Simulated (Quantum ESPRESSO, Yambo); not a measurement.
# FeS2 (Marcasite): G0W0 on several meshes in Yambo, part 2 of 3

Wanted: mesh dependence of G0W0 for FeS2 (Marcasite).

Quantum ESPRESSO 7.5 and Yambo 5.3.0; PBE and many-body steps on it, plane waves. Known limits of the many-body steps: not at the basis limit; no spin polarisation; d states lean on the start; coarse k mesh.

So far. Step 4 (2×1×2): The gap on the mesh goes from 1.17 eV to 0.76 eV, a correction of −0.41 eV. Step 5 (Empty states on the mesh, 2×2×2 mesh, 114 bands): On this mesh the gap is 0.941 eV.

### Step 7. 2×2×2

This step: G0W0 on PBE, plane waves, norm-conserving pseudopotentials.

Input file gw14.in:

```
HF_and_locXC
gw0
dyson
ppa
em1d
rim_cut
RandQpts= 1000000
RandGvec= 1 RL
EXXRLvcs= 82 Ry
VXCRLvcs= 328 Ry
Chimod= "HARTREE"
% BndsRnXp
 1 | 114 |
%
NGsBlkXp= 9 Ry
% LongDrXp
 1 | 1 | 1 |
%
% GbndRnge
 1 | 114 |
%
DysSolver= "n"
ExtendOut
PPAPntXp= 27.21138 eV
% QPkrange
 5 | 5 | 27 | 30 |
 4 | 4 | 27 | 30 |
 1 | 1 | 27 | 30 |
%
```

The run is started by

```sh
OMP_NUM_THREADS=2 mpirun -n 2 yambo -F gw14.in -J gw14 -C gw14 > gw14.log
```

Log:

```text
 Yambo, version 5.3.0

 [02] CORE Variables Setup
 =========================

  [... cell, symmetries and grids as in the set-up ...]

  [02.05] Energies & Occupations
  ==============================

  [X] === General ===
  [X] Electronic Temperature                        :  0.000000  0.000000 [eV K]
  [X] Bosonic    Temperature                        :  0.000000  0.000000 [eV K]
  [X] Finite Temperature mode                       : no
  [X] El. density                                   :  0.68588E+24 [cm-3]
  [X] Fermi Level                                   :  12.35374 [eV]

  [X] === Gaps and Widths ===
  [X] Conduction Band Min                           :  0.941306 [eV]
  [X] Valence Band Max                              :  0.000000 [eV]
  [X] Filled Bands                                  :  28
  [X] Empty Bands                                   :   29  114
  [X] Direct Gap                                    :  1.173163 [eV]
  [X] Direct Gap localized at k                     :   4
  [X] Indirect Gap                                  :  0.941306 [eV]
  [X] Indirect Gap between kpts                     :   5   4
  [X] Last valence band width                       :  0.774742 [eV]
  [X] 1st conduction band width                     :  0.975333 [eV]

 [03] Transferred momenta grid and indexing
 ==========================================

 IBZ Q-points                                      :   8
 BZ  Q-points                                      :   8

 K/Q-points units:
 rlu = crystal or reduced units; cc = cartesian coordinates; iku = interal k-units

 Q [1]          [rlu]:  0.000000  0.000000  0.000000
 Q [2]          [rlu]:  0.000000  0.000000 -0.500000
 Q [3]          [rlu]:  0.000000 -0.500000  0.000000
[...]
PP Number of Atomic Species                      :  2
  NLCC RL compoments                               :   55335

 [xc] E_xc :  -35.07696 [Ha]
      E_xc :  -70.15393 [Ry]

  Local XC kind (lXC) : Perdew, Burke & Ernzerhof(X)+Perdew, Burke & Ernzerhof(C)
  Non-Local XC kind (nlXC) : Hartree-Fock

  Corrections @ K [1] :  [eV]
 <27|nlXC|27> = -30.70453  0.12040E-16 <27|lXC|27> = -26.45064 -0.75455E-15
 <28|nlXC|28> = -27.66658 -0.22163E-17 <28|lXC|28> = -25.61474 -0.86798E-18
 <29|nlXC|29> = -9.440928  0.38021E-17 <29|lXC|29> = -13.29080  0.18882E-15
[...]
Corrections @ K [4] :  [eV]
[...]
Corrections @ K [5] :  [eV]
[...]
<29|nlXC|29> = -13.23474 -0.72950E-18 <29|lXC|29> = -17.25170 -0.59009E-16
 <30|nlXC|30> = -13.23567  0.47369E-17 <30|lXC|30> = -17.25182  0.18847E-15

 [08] Dyson equation: Newton solver
 ==================================

  [08.01] G0W0 (W PPA)
  ====================

  [  GW  ] Bands range     :    1  114
  [GW/PPA] G damping       :  0.100000 [eV]

  QP @ state[ 1 ] K range:  1  1
  QP @ state[ 1 ] b range:  27  30
  QP @ state[ 2 ] K range:   4   5
  QP @ state[ 2 ] b range:  27  30

   Sc/G bands                                       :    1  114
   Sc/G damping                                     :  0.100000 ev
   Sc bands terminator                              : no
   Sx RL components                                 :   6915

   QP @ state[ 1 ] K range                          :  1  1
   QP @ state[ 1 ] b range                          :  27  30
   QP @ state[ 2 ] K range                          :   4   5
   QP @ state[ 2 ] b range                          :  27  30
   GF energies kind                                 : Perdew, Burke & Ernzerhof(X)+Perdew, Burke & Ernzerhof(C)
   GF WF`s kind                                     : Perdew, Burke & Ernzerhof(X)+Perdew, Burke & Ernzerhof(C)
   Xs energies kind                                 : Perdew, Burke & Ernzerhof(X)+Perdew, Burke & Ernzerhof(C)
   Xs WF`s kind                                     : Perdew, Burke & Ernzerhof(X)+Perdew, Burke & Ernzerhof(C)

 [11] Game Over & Game summary
```

Numbers from this step:

```
G0W0 gap on the points computed              : 0.6670 eV
starting gap on the mesh                     : 0.9413 eV
k of the valence top                         : 0, -0.5, -0.5
k of the conduction bottom                   : 0, 0, 0
least direct G0W0 gap on the computed points : 0.7644 eV
Z at the valence top                         : 0.7072
Z at the conduction bottom                   : 0.7849
```

Against G0W0 in Yambo (2×1×2 mesh, 114 bands, screening to 122.5 eV, Godby-Needs plasmon pole), the gap moves by −0.098 eV.

### Step 8. Empty states on the mesh, 4×4×4 mesh, 114 bands

This step: Quantum ESPRESSO 7.5; DFT, PBE, plane waves, norm-conserving pseudopotentials.

Input file pw.in:

```
&control
  calculation = 'nscf'
  prefix = 'x'
  outdir = 'o'
  pseudo_dir = 'pseudo'
/
&system
  ibrav = 0
  nat = 6
  ntyp = 2
  ecutwfc = 82.0
  nbnd = 114
  force_symmorphic = .true.
/
&electrons
  conv_thr = 1e-9
  electron_maxstep = 80
  diago_full_acc = .true.
  diago_thr_init = 5e-6
/
ATOMIC_SPECIES
  Fe 55.845 Fe.upf
  S 32.06 S.upf
CELL_PARAMETERS angstrom
  4.4446000000 0.0000000000 0.0000000000
  0.0000000000 5.4246000000 0.0000000000
  0.0000000000 0.0000000000 3.3864000000
ATOMIC_POSITIONS crystal
  Fe 0.0000000000 0.0000000000 0.0000000000
  Fe 0.5000000000 0.5000000000 0.5000000000
  S 0.2067948543 0.3748408759 0.0000000000
  S 0.7932051457 0.6251591241 0.0000000000
  S 0.7067948543 0.1251591241 0.5000000000
  S 0.2932051457 0.8748408759 0.5000000000
K_POINTS automatic
  4 4 4 0 0 0
```

The run is started by

```sh
OMP_NUM_THREADS=1 mpirun -n 4 pw.x -nk 4 -in pw.in > pw.out
```

Log:

```text
[banner, memory and clock lines left out]
Program PWSCF v.7.5 starts

     Atomic positions and unit cell read from directory:
     o/x.save/

     Message from routine setup:
     using ibrav=0 with symmetry is DISCOURAGED, use correct ibrav instead

     G-vector sticks info

     bravais-lattice index     =            0
     lattice parameter (alat)  =       8.3991  a.u.
     unit-cell volume          =     550.9793 (a.u.)^3
     number of atoms/cell      =            6
     number of atomic types    =            2
     number of electrons       =        56.00
[...]
k = 0.0000 0.0000 0.3281 (  6898 PWs)   bands (ev):

[...]
[... 3 further rows ...]
[...]
60.2715  60.5665

          k = 0.0000 0.0000-0.6562 (  6922 PWs)   bands (ev):

[...]
40.9302  40.9302  41.8940  41.8940  42.4876  42.4876  43.7021  43.7021
     [... 3 further rows ...]
    55.5306  55.5306  57.3920  57.3920  57.4294  57.4294  60.5635  60.5636
    60.5680  60.5680

          k = 0.0000 0.2048 0.0000 (  6908 PWs)   bands (ev):

     [... further k-points ...]

     highest occupied, lowest unoccupied level (ev):    12.4718   13.2950

     XML data file, pseudopotentials, collected wavefunctions
```

The job ended after 55 s (4 MPI ranks; peak memory 0.51 GiB).

This step gave:

```
gap                                                           : 0.8232 eV
k of the valence top                                          : 0.25, 0, 0.25
k of the conduction bottom                                    : 0, -0.5, -0.5
least direct gap                                              : 1.134 eV
k points computed                                             : 30
lowest point of the top converged band, above the valence top : 46.98 eV
```

On this mesh the gap is 0.823 eV.

### Step 9. Conversion and set-up

This step: Yambo 5.3.0; conversion and set-up on PBE, plane waves, norm-conserving pseudopotentials.

The run is started by

```sh
(cd o/x.save; p2y > p2y.log; mv SAVE ../..); yambo > setup.log
```

Log:

```text
 Yambo, version 5.3.0

 [02] CORE Variables Setup
 =========================

  [02.01] Unit cells
  ==================

  Cell kind             :  Unknown
  Atoms in the cell     :  Fe  S
  number of Fe atoms    :  2
  number of S  atoms    :   4

  List of atomic masses
  Mass of Fe    :  55.84500
  Mass of S     :  32.06000

  List of atomic coordinates    : [cc]
  Fe1       :  0.000000  0.000000  0.000000  order 1
  Fe2       :  4.199538  5.125504  3.199684  order 2
  S1       :  1.736886  3.842497  0.000000  order 3
  S2       :  6.662191  6.408511  0.000000  order 4
[...]
K/Q-points units:
 rlu = crystal or reduced units; cc = cartesian coordinates; iku = interal k-units

 Q [ 1]         [rlu]:  0.000000  0.000000  0.000000
 Q [ 2]         [rlu]:  0.000000  0.000000  0.250000
 Q [ 3]         [rlu]:  0.000000  0.000000 -0.500000
[...]
Q [ 8]         [rlu]:  0.000000 -0.500000  0.250000
 Q [ 9]         [rlu]:  0.000000 -0.500000 -0.500000
 Q [10]         [rlu]:  0.250000  0.000000  0.000000
     [... 18 further rows ...]
 Q [29]         [rlu]: -0.250000  0.250000 -0.250000
 Q [30]         [rlu]: -0.250000  0.250000  0.500000

  [03.01] X indexes
  =================

   [03.01.01] Sigma indexes
   ========================

 [06] Game Over & Game summary
```

### Step 10. 4×4×4

This step: G0W0 on PBE, plane waves, norm-conserving pseudopotentials.

gw15.in, as its differences from gw14.in of step 7:

```diff
@@ -25,4 +25,5 @@
 % QPkrange
- 5 | 5 | 27 | 30 |
- 4 | 4 | 27 | 30 |
+ 11 | 11 | 27 | 30 |
+ 9 | 9 | 27 | 30 |
+ 29 | 29 | 27 | 30 |
  1 | 1 | 27 | 30 |
```

The run is started by

```sh
OMP_NUM_THREADS=2 mpirun -n 2 yambo -F gw15.in -J gw15 -C gw15 > gw15.log
```

Log:

```text
 Yambo, version 5.3.0

 [02] CORE Variables Setup
 =========================

  [... cell, symmetries and grids as in the set-up ...]

  [02.05] Energies & Occupations
  ==============================

  [X] === General ===
  [X] Electronic Temperature                        :  0.000000  0.000000 [eV K]
  [X] Bosonic    Temperature                        :  0.000000  0.000000 [eV K]
  [X] Finite Temperature mode                       : no
  [X] El. density                                   :  0.68588E+24 [cm-3]
[...]
QP @ state[ 3 ] b range                          :  27  30
   QP @ state[ 4 ] K range                          :  29  29
   QP @ state[ 4 ] b range                          :  27  30
   GF energies kind                                 : Perdew, Burke & Ernzerhof(X)+Perdew, Burke & Ernzerhof(C)
   GF WF`s kind                                     : Perdew, Burke & Ernzerhof(X)+Perdew, Burke & Ernzerhof(C)
   Xs energies kind                                 : Perdew, Burke & Ernzerhof(X)+Perdew, Burke & Ernzerhof(C)
   Xs WF`s kind                                     : Perdew, Burke & Ernzerhof(X)+Perdew, Burke & Ernzerhof(C)

 [11] Game Over & Game summary
```

Numbers from this step:

* G0W0 gap on the mesh: 0.4042 eV
* starting gap on the mesh: 0.8232 eV
* k of the valence top: 0.25, 0, 0.25
* k of the conduction bottom: 0, 0, 0
* least direct G0W0 gap on the computed points: 0.7409 eV

Against G0W0 in Yambo (2×1×2 mesh, 114 bands, screening to 122.5 eV, Godby-Needs plasmon pole), the gap moves by −0.361 eV.

### Step 11. Empty states on the mesh, 4×4×6 mesh, 114 bands

This step: Quantum ESPRESSO 7.5; DFT, PBE, plane waves, norm-conserving pseudopotentials.

Changes to pw.in since step 8:

```diff
@@ -35,2 +35,2 @@
 K_POINTS automatic
-  4 4 4 0 0 0
+  4 4 6 0 0 0
```

The run is started by

```sh
OMP_NUM_THREADS=1 mpirun -n 4 pw.x -nk 4 -in pw.in > pw.out
```

Log:

```text
[banner, memory and clock lines left out]
Program PWSCF v.7.5 starts

     Atomic positions and unit cell read from directory:
     o/x.save/

     Message from routine setup:
     using ibrav=0 with symmetry is DISCOURAGED, use correct ibrav instead

     G-vector sticks info

     bravais-lattice index     =            0
     lattice parameter (alat)  =       8.3991  a.u.
     unit-cell volume          =     550.9793 (a.u.)^3
     number of atoms/cell      =            6
     number of atomic types    =            2
     number of electrons       =        56.00
[...]
k = 0.0000 0.0000 0.2187 (  6889 PWs)   bands (ev):

[...]
[... 3 further rows ...]
[...]
60.2784  60.4168

          k = 0.0000 0.0000 0.4375 (  6904 PWs)   bands (ev):

[...]
39.6967  40.7336  41.1981  41.7640  42.3949  43.8661  44.7933  44.8363
     [... 3 further rows ...]
    56.4027  56.5211  57.0015  57.9700  58.0420  58.1944  58.5614  59.1536
    60.5195  60.5704

          k = 0.0000 0.0000-0.6562 (  6922 PWs)   bands (ev):

     [... further k-points ...]

     highest occupied, lowest unoccupied level (ev):    12.4535   13.2950

     XML data file, pseudopotentials, collected wavefunctions
```

Elapsed: 70 s, on 4 MPI ranks; peak memory 0.51 GiB.

This step gave:

| Quantity | Value |
| --- | --- |
| gap | 0.8415 eV |
| k of the valence top | 0.25, 0, 0.1667 |
| k of the conduction bottom | 0, -0.5, -0.5 |
| least direct gap | 1.131 eV |
| k points computed | 40 |
| lowest point of the top converged band, above the valence top | 47.00 eV |

On this mesh the gap is 0.842 eV.

### Step 12. Conversion and set-up

This step: Yambo 5.3.0; conversion and set-up on PBE, plane waves, norm-conserving pseudopotentials.

The run is started by

```sh
(cd o/x.save; p2y > p2y.log; mv SAVE ../..); yambo > setup.log
```

Log:

```text
 Yambo, version 5.3.0

 [02] CORE Variables Setup
 =========================

  [02.01] Unit cells
  ==================

  Cell kind             :  Unknown
  Atoms in the cell     :  Fe  S
  number of Fe atoms    :  2
  number of S  atoms    :   4

  List of atomic masses
  Mass of Fe    :  55.84500
  Mass of S     :  32.06000

  List of atomic coordinates    : [cc]
  Fe1       :  0.000000  0.000000  0.000000  order 1
  Fe2       :  4.199538  5.125504  3.199684  order 2
  S1       :  1.736886  3.842497  0.000000  order 3
  S2       :  6.662191  6.408511  0.000000  order 4
[...]
K/Q-points units:
 rlu = crystal or reduced units; cc = cartesian coordinates; iku = interal k-units

 Q [ 1]         [rlu]:  0.000000  0.000000  0.000000
 Q [ 2]         [rlu]:  0.000000  0.000000  0.166667
 Q [ 3]         [rlu]:  0.000000  0.000000  0.333333
[...]
Q [ 8]         [rlu]:  0.000000  0.250000 -0.500000
 Q [ 9]         [rlu]:  0.000000 -0.500000  0.000000
 Q [10]         [rlu]:  0.000000 -0.500000  0.166667
     [... 28 further rows ...]
 Q [39]         [rlu]: -0.250000  0.250000 -0.333333
 Q [40]         [rlu]: -0.250000  0.250000  0.500000

  [03.01] X indexes
  =================

   [03.01.01] Sigma indexes
   ========================

 [06] Game Over & Game summary
```

### Step 13. 4×4×6

This step: G0W0 on PBE, plane waves, norm-conserving pseudopotentials.

gw16.in, as its differences from gw15.in of step 10:

```diff
@@ -25,5 +25,5 @@
 % QPkrange
+ 14 | 14 | 27 | 30 |
+ 12 | 12 | 27 | 30 |
  11 | 11 | 27 | 30 |
- 9 | 9 | 27 | 30 |
- 29 | 29 | 27 | 30 |
  1 | 1 | 27 | 30 |
```

The run is started by

```sh
OMP_NUM_THREADS=2 mpirun -n 2 yambo -F gw16.in -J gw16 -C gw16 > gw16.log
```

Log:

```text
 Yambo, version 5.3.0

 [02] CORE Variables Setup
 =========================

  [... cell, symmetries and grids as in the set-up ...]

  [02.05] Energies & Occupations
  ==============================

  [X] === General ===
  [X] Electronic Temperature                        :  0.000000  0.000000 [eV K]
  [X] Bosonic    Temperature                        :  0.000000  0.000000 [eV K]
  [X] Finite Temperature mode                       : no
  [X] El. density                                   :  0.68588E+24 [cm-3]
[...]
QP @ state[ 2 ] b range                          :  27  30
   QP @ state[ 3 ] K range                          :  14  14
   QP @ state[ 3 ] b range                          :  27  30
   GF energies kind                                 : Perdew, Burke & Ernzerhof(X)+Perdew, Burke & Ernzerhof(C)
   GF WF`s kind                                     : Perdew, Burke & Ernzerhof(X)+Perdew, Burke & Ernzerhof(C)
   Xs energies kind                                 : Perdew, Burke & Ernzerhof(X)+Perdew, Burke & Ernzerhof(C)
   Xs WF`s kind                                     : Perdew, Burke & Ernzerhof(X)+Perdew, Burke & Ernzerhof(C)

 [11] Game Over & Game summary
```

This step gave:

```yaml
g0w0_gap_on_the_mesh: 0.4762 eV
starting_gap_on_the_mesh: 0.8415 eV
k_of_the_valence_top: 0, -0.5, 0.3333
k_of_the_conduction_bottom: 0, 0, 0
least_direct_g0w0_gap_on_the_computed_points: 0.7409 eV
```

Against G0W0 in Yambo (2×1×2 mesh, 114 bands, screening to 122.5 eV, Godby-Needs plasmon pole), the gap moves by −0.289 eV.

(Continued in part 3 of 3.)

[Paths, hosts, dates, memory and timing lines, banners, echoed tables and standing remarks are left out of the program output.]

[Logs are printed without paths, hosts, clocks, repeated set-up lines and the standing remarks that a program may print on its own settings, such as how far it seeks lower states.]

[Runs of the session that timed out or met a known fault of the program may be left out.]

[Hosts, paths, dates, database ids (printed as entryN), source tags and the programs' standing remarks are cut or masked in the printed files.]
